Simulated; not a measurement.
## Strain and the band edges of KTaO3

What does a small strain do to the gap and valleys of KTaO3? The cell was relaxed beforehand at this level; its volume lies 0.3 % under that of the starting entry.

Method: DFT PBEsol, scalar-relativistic, plane waves, PAW; PAW set soft_1.

### Step 1. The structure

Symmetry: Pm-3m, No. 221, cubic system. The conventional cell has a = 3.984 Å, b = 3.984 Å, c = 3.984 Å, α = 90.00°, β = 90.00°, γ = 90.00°. Nearest to K lie 12 O at 2.82 Å. Nearest to Ta lie 6 O at 1.99 Å. Nearest to O lie 2 Ta at 1.99 Å and 4 K at 2.82 Å. Farther neighbours and most contacts between anions are not listed.

### Step 2. Tighter thresholds

The runs that follow take small differences, which need a base closer to rest than an ordinary relaxation gives.

input.yaml

```yaml
crystal:
  lattice:
    - [3.9841843831, 0.0, 0.0]
    - [0.0, 3.9841843831, 0.0]
    - [0.0, 0.0, 3.9841843831]
  atoms:
    - { symbol: K, position: [0.5, 0.5, 0.5] }
    - { symbol: Ta, position: [0.0, 0.0, 0.0] }
    - { symbol: O, position: [0.5, 0.0, 0.0] }
    - { symbol: O, position: [0.0, 0.5, 0.0] }
    - { symbol: O, position: [0.0, 0.0, 0.5] }
kpoints:
  mp_grid: { grid: [6, 6, 6] }
hamiltonian:
  xc: pbesol
  pseudopotentials: { kind: paw, paw: { folder: soft_1 }, xc_functional: pbe }
scf:
  occupations: { method: fixed }
output:
  forces: true
  stress: true
  eigenvalues: true
  write_density: true
  write_potential: true
  elf: true
  volumetric_format: npy
basis:
  ecutwfc: 600.0
relax:
  adjacent_minimum: "off"
  f_tol: 0.001
  max_steps: 60
  cell: { stress_tol: 0.01 }
```

Started as:

```
$ dft run input.yaml --threads 4 --pin off --max-ram 10240MiB --backend cpu --events-out ev --progress --plain --runs-dir out
```

Numbers of over 12 decimals in the logs are rounded to 6 here.

What it wrote:

```text
Engine: dft, aarch64-unknown-linux-gnu
Pseudopotentials: kind: paw
Pseudopotential: K, paw, valence charge 9, recommended cutoff 420 eV (normal), soft_1/K.paw
Pseudopotential: Ta, paw, valence charge 13, recommended cutoff 420 eV (normal), soft_1/Ta.paw
Pseudopotential: O, paw, valence charge 6, recommended cutoff 420 eV (normal), soft_1/O.paw
Functional definition: PBEsol
  exchange = pbesol_x
[...]
cell:  # Å, volume = 63.2438 Å³
    - [3.9841843831, 0.0, 0.0]
    - [0.0, 3.9841843831, 0.0]
    - [0.0, 0.0, 3.9841843831]
  atoms:
    - { symbol: K, position: [0.5, 0.5, 0.5] }
    - { symbol: Ta, position: [0.0, 0.0, 0.0] }
    - { symbol: O, position: [0.5, 0.0, 0.0] }
    - { symbol: O, position: [0.0, 0.5, 0.0] }
    - { symbol: O, position: [0.0, 0.0, 0.5] }
[key lines of the parts left out:]
SCF converged after 6 iterations
Free energy (F): -13012.041491 eV
Fermi energy:    8.629796 eV
P = ⅓ Tr σ = -0.0006 GPa (-0.006 kbar)
```

Wall time 1.8 s (4 threads of Arm Neoverse V2, shared host); peak memory 0.41 GiB.

Little changed from the start: no atom moved by 0.005 Å and no cell edge by 0.1 %.

Numbers from this step:

```yaml
free_energy: -13012.0415 eV
pressure: -5.82e-4 GPa
energy_per_atom: -2602.4083 eV
volume_per_atom: 12.65 Å³/atom
vbm_k: -0.5, -0.5, -0.5
cbm_k: 0, 0, 0
gap_on_the_ground_state_mesh: 2.145 eV
direct_gap_on_the_ground_state_mesh: 2.771 eV
```

### Step 3. Effective masses

The curvature is taken from levels at small steps around each extremum, in 13 directions and at two step lengths.

input.yaml, the sections that differ from step 2:

```yaml
scf:
  occupations: { method: gaussian, width: 0.01 }
  n_extra_bands: 11
output:
  eigenvalues: true
  eigenstates:
    kpoints:
      - [0.0, 0.0, 0.0]
      - [0.005072821, 0.0, 0.0]
      - [0.0, 0.005072821, 0.0]
      - [0.0, 0.0, 0.005072821]
      - [0.003587026, 0.003587026, 0.0]
      - [0.003587026, -0.003587026, 0.0]
      - [0.003587026, 0.0, 0.003587026]
      - [0.003587026, 0.0, -0.003587026]
      [... 98 more points cut here ...]
checkpoint:
  read: start.run
  write: ck
  compress: false
  write_wavefunctions: false
  write_every: 100000
# crystal, kpoints, hamiltonian, basis: as in step 2
# relax: removed
```

What it wrote:

```text
Warning: checkpoint.read: basis.xc_grid differs: saved 2, current 1 (points along each axis for each point of the dense box; where the key is left out runs that use forces, runs that use the stress, dielectric runs by a finite field, finite-displacement phonons, runs of phonons.displacement_patterns under a GGA or a meta-GGA, phonons by method: dfpt, dielectric runs by the response, runs on support functions, runs on [...]
[...]
--- Band table (eV; the first three rows and the last of 20) ---
  k-point 0: bands = [... 16 lower, 7.5509, 8.0038, 8.0038, 8.0038, 10.7748, 10.7748, 10.7748, 15.1066, ... 7 higher]
  k-point 1: bands = [... 16 lower, 7.3179, 7.4242, 7.8898, 7.8898, 10.8144, 11.5838, 11.5838, 15.4952, ... 7 higher]
  k-point 2: bands = [... 16 lower, 6.6655, 7.1876, 7.8061, 7.8061, 10.8962, 12.9768, 12.9768, 15.5155, ... 7 higher]
  k-point 19: bands = [... 16 lower, 4.6896, 8.6298, 8.6298, 8.6298, 15.1464, 15.1464, 15.1464, 17.4336, ... 7 higher]
[key lines of the parts left out:]
SCF converged after 2 iterations
Free energy (F): -13012.041507 eV
Fermi energy:    9.702310 eV
```

Wall time 2.8 s (4 threads); peak memory 0.44 GiB.

Numbers from this step:

```
gap                             : 2.145 eV
least direct gap at the extrema : 2.771 eV
```

Principal masses from central differences at 0.008 and 0.03 1/Å; none where several bands meet, where no mass tensor could be fitted or where the gap at the point is too small for a parabola. Band extrema:

| band | point | k1 | k2 | k3 | valleys in the zone | degeneracy | E - E_VBM (eV) | direct gap there (eV) | m1 (m_e) | m2 (m_e) | m3 (m_e) | DOS mass of one valley (m_e) | conductivity mass (m_e) | non-parabolicity (1/eV) |
| --- | --- | --- | --- | --- | --- | --- | --- | --- | --- | --- | --- | --- | --- | --- |
| conduction | Γ | 0 | 0 | 0 | 1 | 3 | 2.145 | 2.771 | - | - | - | - | - | - |
| valence | R | -0.5 | -0.5 | -0.5 | 1 | 3 | 0 | 6.517 | - | - | - | - | - | - |

The refined gap is 2.145 eV, within a few meV of the value on the ground-state mesh. The valence top is threefold here, which spin–orbit coupling would split.

### Step 4. Strained cell: uniform, +0.5 %

Uniform scaling of the cell gives the volume potentials and the stiffness against it.

The cell differs from the one that the last finished run ended in (a 3.984 → 4.004 Å, b 3.984 → 4.004 Å, c 3.984 → 4.004 Å).

input.yaml, the sections that differ from step 3:

```yaml
crystal:
  lattice:
    - [4.004105305, 0.0, 0.0]
    - [0.0, 4.004105305, 0.0]
    - [0.0, 0.0, 4.004105305]
  atoms:
    - { symbol: K, position: [0.5, 0.5, 0.5] }
    - { symbol: Ta, position: [0.0, 0.0, 0.0] }
    - { symbol: O, position: [0.5, 0.0, 0.0] }
    - { symbol: O, position: [0.0, 0.5, 0.0] }
    - { symbol: O, position: [0.0, 0.0, 0.5] }
scf:
  occupations: { method: gaussian, width: 0.01 }
  n_extra_bands: 9
output:
  forces: true
  stress: true
  eigenvalues: true
  eigenstates: { kpoints: [[0.0, 0.0, 0.0], [0.5, 0.5, 0.5]] }
  write_potential: true
  volumetric_format: npy
# kpoints, hamiltonian, basis: as in step 3
# checkpoint: removed
```

What it wrote:

```text
[...]
Crystal: 5 atoms, lattice volume = 64.197 Å³
Basis set: ecut = 600 eV, 2103 PW (Γ), exchange–correlation on 64×64×64 points (8 copies of the dense FFT grid, shifted against one another)
Bands: 29, of which v1, the nominal top of the filled ones, is band 20 counted from 1 (19 counted from 0)
Symmetry: 48 space group operations
[...]
k-points: 20 of 216
[...]
k-point 0: bands = [... 16 lower, 7.3699, 7.7929, 7.7929, 7.7929, 10.5386, 10.5386, 10.5386, 14.7851, ... 5 higher]
  k-point 1: bands = [... 16 lower, 7.1256, 7.2472, 7.6814, 7.6814, 10.5765, 11.3311, 11.3311, 15.1158, ... 5 higher]
  k-point 2: bands = [... 16 lower, 6.4878, 7.0177, 7.5999, 7.5999, 10.6548, 12.6922, 12.6922, 15.1355, ... 5 higher]
  k-point 19: bands = [... 16 lower, 4.5323, 8.4256, 8.4256, 8.4256, 14.8071, 14.8071, 14.8071, 17.1872, ... 5 higher]
[key lines of the parts left out:]
SCF converged after 7 iterations
Free energy (F): -13012.032601 eV
Fermi energy:    9.482087 eV
P = ⅓ Tr σ = -2.9464 GPa (-29.464 kbar)
```

The job ended after 1.1 s (4 threads; peak memory 0.41 GiB).

From the run's Fermi level; bands 1 to 20 are filled. Levels at the listed points:

| k1 | k2 | k3 | band 18 (eV) | band 19 (eV) | band 20 (eV) | band 21 (eV) | band 22 (eV) | band 23 (eV) |
| --- | --- | --- | --- | --- | --- | --- | --- | --- |
| 0 | 0 | 0 | -1.689 | -1.689 | -1.689 | 1.056 | 1.056 | 1.056 |
| 0.5 | 0.5 | 0.5 | -1.056 | -1.056 | -1.056 | 5.325 | 5.325 | 5.325 |

The pressure is -2.95 GPa.

The run ends at a pressure of -2.95 GPa.

### Step 5. Strained cell: uniform, -0.5 %

The opposite sign, so that central differences cancel the even orders.

The cell differs from the one that the last finished run ended in (a 4.004 → 3.964 Å, b 4.004 → 3.964 Å, c 4.004 → 3.964 Å).

Edit input.yaml of step 4 so:

```diff
@@ -2,5 +2,5 @@
   lattice:
-    - [4.004105305, 0.0, 0.0]
-    - [0.0, 4.004105305, 0.0]
-    - [0.0, 0.0, 4.004105305]
+    - [3.9642634612, 0.0, 0.0]
+    - [0.0, 3.9642634612, 0.0]
+    - [0.0, 0.0, 3.9642634612]
   atoms:
```

What it wrote:

```text
[...]
Crystal: 5 atoms, lattice volume = 62.300 Å³
Basis set: ecut = 600 eV, 2103 PW (Γ), exchange–correlation on 64×64×64 points (8 copies of the dense FFT grid, shifted against one another)
Bands: 29, of which v1, the nominal top of the filled ones, is band 20 counted from 1 (19 counted from 0)
Symmetry: 48 space group operations
[...]
k-points: 20 of 216
[...]
k-point 0: bands = [... 16 lower, 7.7353, 8.2199, 8.2199, 8.2199, 11.0145, 11.0145, 11.0145, 15.4336, ... 5 higher]
  k-point 1: bands = [... 16 lower, 7.5144, 7.6044, 8.1037, 8.1037, 11.0558, 11.8404, 11.8404, 15.8817, ... 5 higher]
  k-point 2: bands = [... 16 lower, 6.8470, 7.3603, 8.0180, 8.0180, 11.1413, 13.2662, 13.2662, 15.9026, ... 5 higher]
  k-point 19: bands = [... 16 lower, 4.8509, 8.8379, 8.8379, 8.8379, 15.4921, 15.4921, 15.4921, 17.6841, ... 5 higher]
[key lines of the parts left out:]
SCF converged after 7 iterations
Free energy (F): -13012.032292 eV
Fermi energy:    9.926220 eV
P = ⅓ Tr σ = 3.1654 GPa (31.654 kbar)
```

Wall time 1.1 s (4 threads); peak memory 0.41 GiB; 3.7 s of CPU time.

From the run's Fermi level; bands 1 to 20 are filled. Levels at the listed points:

| k1 | k2 | k3 | band 18 (eV) | band 19 (eV) | band 20 (eV) | band 21 (eV) | band 22 (eV) | band 23 (eV) |
| --- | --- | --- | --- | --- | --- | --- | --- | --- |
| 0 | 0 | 0 | -1.706 | -1.706 | -1.706 | 1.088 | 1.088 | 1.088 |
| 0.5 | 0.5 | 0.5 | -1.088 | -1.088 | -1.088 | 5.566 | 5.566 | 5.566 |

The pressure is 3.17 GPa.

The run ends at a pressure of 3.17 GPa.

### Step 6. Strained cell: along z, +0.5 %

A stretch along z lowers the symmetry: it can split degenerate edges and shift valleys on the z axis against those on x and y.

The cell differs from the one that the last finished run ended in (a 3.964 → 3.984 Å, b 3.964 → 3.984 Å, c 3.964 → 4.004 Å).

Edit input.yaml of step 5 so:

```diff
@@ -2,5 +2,5 @@
   lattice:
-    - [3.9642634612, 0.0, 0.0]
-    - [0.0, 3.9642634612, 0.0]
-    - [0.0, 0.0, 3.9642634612]
+    - [3.9841843831, 0.0, 0.0]
+    - [0.0, 3.9841843831, 0.0]
+    - [0.0, 0.0, 4.004105305]
   atoms:
```

What it wrote:

```text
[...]
Crystal: 5 atoms, lattice volume = 63.560 Å³
Basis set: ecut = 600 eV, 2103 PW (Γ), exchange–correlation on 64×64×64 points (8 copies of the dense FFT grid, shifted against one another)
Bands: 29, of which v1, the nominal top of the filled ones, is band 20 counted from 1 (19 counted from 0)
Symmetry: 16 space group operations
[...]
k-points: 40 of 216
[...]
k-point 0: bands = [... 16 lower, 7.4997, 7.9293, 7.9354, 7.9354, 10.6934, 10.6934, 10.7003, 14.9917, ... 5 higher]
  k-point 1: bands = [... 16 lower, 7.2437, 7.3486, 7.8150, 7.8150, 10.7382, 11.4861, 11.4861, 15.4086, ... 5 higher]
  k-point 2: bands = [... 16 lower, 6.5905, 7.1196, 7.7310, 7.7310, 10.8167, 12.8495, 12.8495, 15.4282, ... 5 higher]
  k-point 39: bands = [... 16 lower, 4.6546, 8.5567, 8.5638, 8.5638, 15.0185, 15.0185, 15.0619, 17.3400, ... 5 higher]
[key lines of the parts left out:]
SCF converged after 7 iterations
Free energy (F): -13012.039287 eV
Fermi energy:    9.628612 eV
P = ⅓ Tr σ = -0.9953 GPa (-9.953 kbar)
```

Wall time 1.9 s (4 threads); peak memory 0.44 GiB; 6.7 s of CPU time.

From the run's Fermi level; bands 1 to 20 are filled. Levels at the listed points:

| k1 | k2 | k3 | band 18 (eV) | band 19 (eV) | band 20 (eV) | band 21 (eV) | band 22 (eV) | band 23 (eV) |
| --- | --- | --- | --- | --- | --- | --- | --- | --- |
| 0 | 0 | 0 | -1.699 | -1.693 | -1.693 | 1.065 | 1.065 | 1.072 |
| 0.5 | 0.5 | 0.5 | -1.072 | -1.065 | -1.065 | 5.39 | 5.39 | 5.433 |

At this level the gap is 2.13 eV on the k-mesh of the self-consistent run, which can miss the band edges.

### Step 7. Strained cell: along z, -0.5 %

The opposite sign, so that central differences cancel the even orders.

The cell differs from the one that the last finished run ended in (c 4.004 → 3.964 Å).

Edit input.yaml of step 6 so:

```diff
@@ -4,3 +4,3 @@
     - [0.0, 3.9841843831, 0.0]
-    - [0.0, 0.0, 4.004105305]
+    - [0.0, 0.0, 3.9642634612]
   atoms:
```

What it wrote:

```text
[...]
Crystal: 5 atoms, lattice volume = 62.928 Å³
Basis set: ecut = 600 eV, 2103 PW (Γ), exchange–correlation on 64×64×64 points (8 copies of the dense FFT grid, shifted against one another)
Bands: 29, of which v1, the nominal top of the filled ones, is band 20 counted from 1 (19 counted from 0)
Symmetry: 16 space group operations
[...]
k-points: 40 of 216
[...]
k-point 0: bands = [... 16 lower, 7.6316, 8.0737, 8.0737, 8.0795, 10.8496, 10.8567, 10.8567, 15.2097, ... 5 higher]
  k-point 1: bands = [... 16 lower, 7.3929, 7.5004, 7.9653, 7.9653, 10.8908, 11.6824, 11.6824, 15.5818, ... 5 higher]
  k-point 2: bands = [... 16 lower, 6.7408, 7.2557, 7.8818, 7.8818, 10.9762, 13.1058, 13.1058, 15.6028, ... 5 higher]
  k-point 39: bands = [... 16 lower, 4.7802, 8.6966, 8.6966, 8.7033, 15.2314, 15.2763, 15.2763, 17.4943, ... 5 higher]
[key lines of the parts left out:]
SCF converged after 7 iterations
Free energy (F): -13012.039211 eV
Fermi energy:    9.776471 eV
P = ⅓ Tr σ = 1.0411 GPa (10.411 kbar)
```

Run time: 1.9 s. Hardware: 4 threads; peak memory 0.44 GiB; 6.6 s of CPU time.

From the run's Fermi level; bands 1 to 20 are filled. Levels at the listed points:

| k1 | k2 | k3 | band 18 (eV) | band 19 (eV) | band 20 (eV) | band 21 (eV) | band 22 (eV) | band 23 (eV) |
| --- | --- | --- | --- | --- | --- | --- | --- | --- |
| 0 | 0 | 0 | -1.703 | -1.703 | -1.697 | 1.073 | 1.08 | 1.08 |
| 0.5 | 0.5 | 0.5 | -1.08 | -1.08 | -1.073 | 5.455 | 5.5 | 5.5 |

The run ends at a pressure of 1.04 GPa.

[end of part 1 of 2]

[Launcher and loader lines and one remark on files are left out of these logs.]

[Logs are printed without paths, hosts, clocks, repeated set-up lines and the standing remarks that a program may print on its own settings, such as how far it seeks lower states.]

[Hosts, paths, dates, database ids (printed as entryN), source tags and the programs' standing remarks are cut or masked in the printed files.]
